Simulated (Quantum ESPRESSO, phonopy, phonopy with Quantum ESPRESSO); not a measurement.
Computed results, one entry a study.

GaAs (F-43m): phonons against volume. It takes space group F-43m (No. 216, cubic). Conventional cell: a = 5.603 Å, b = 5.603 Å, c = 5.603 Å, α = 90.00°, β = 90.00°, γ = 90.00°. Nearest to Ga lie 4 As at 2.43 Å. As has 4 Ga at 2.43 Å nearest. Farther neighbours are not listed. The calculation used DFT LDA, scalar-relativistic, plane waves, GBRV ultrasoft pseudopotentials in Quantum ESPRESSO 7.5, phonopy with Quantum ESPRESSO 4.10.0 / 7.5 and phonopy 4.10.0, with cutoff 45 Ry, 8×8×8 k-mesh, Gaussian occupations, smearing width 0.002 Ry, 2×2×2 supercell, supercell k mesh 4×4×4, displacement 0.02 Å in one of its runs. The volume expansion coefficient at 300 K is 12.41 1e-6/K. The isothermal bulk modulus at 300 K is 71.48 GPa, the C_P at 300 K is 23.24 J/mol-atom/K and the Grüneisen parameter at 300 K is 0.512. The mean mode Grüneisen parameter at 300 K is 0.468. Near room temperature GaAs expands by 12.4 × 10⁻⁶/K in volume by LDA, with C_P = 23.2 J/(mol K) per mole of atoms and B_T = 71.5 GPa. The q-mesh is coarse, and the expansion can converge slowly with it. The printed pressures lie 0.43 GPa below −dE/dV of the same runs on average, in a series that spans 5.8 GPa: energy and stress disagree, as they do when the basis is incomplete, so the pressures are not converged. The gap is near zero in part of this series and the runs use smearing, so partly filled states at the band edge can make or hide a soft mode on these k-meshes; denser meshes were not tried.

Measured cost of this study's runs, whether or not they are used above (Quantum ESPRESSO's pw.x, LDA, GaAs, cutoff 45 Ry), on shared hosts:

| run | atoms | k-mesh | supercell | hardware | runs | wall time |
| --- | --- | --- | --- | --- | --- | --- |
| SCF | 2 | 6×6×6 | – | 4 MPI ranks of Intel Xeon Platinum 8488C (Sapphire Rapids) | 7 | 4.3 to 5.1 s each |
| cell relaxation | 2 | 6×6×6 | – | 4 MPI ranks of Intel Xeon Platinum 8488C (Sapphire Rapids) | 1 | 15 s |
| SCF | 16 in the unit cell | 4×4×4 | 2×2×2 | 2 MPI ranks of Intel Xeon Platinum 8488C (Sapphire Rapids) | 3 | 12 to 13 min each |
| SCF | 16 in the unit cell | 3×3×3 | 2×2×2 | 2 MPI ranks of Intel Xeon Platinum 8488C (Sapphire Rapids) | 2 | 4.8 to 4.9 min each |
| SCF | 16 in the unit cell | 6×6×6 | 2×2×2 | 2 MPI ranks of Intel Xeon Platinum 8488C (Sapphire Rapids) | 2 | 35 to 36 min each |

[Hosts, paths, dates, database ids (printed as entryN), source tags and the programs' standing remarks are cut or masked in the printed files.]

[A step with changed settings may run another functional than the one named; its input shows which.]
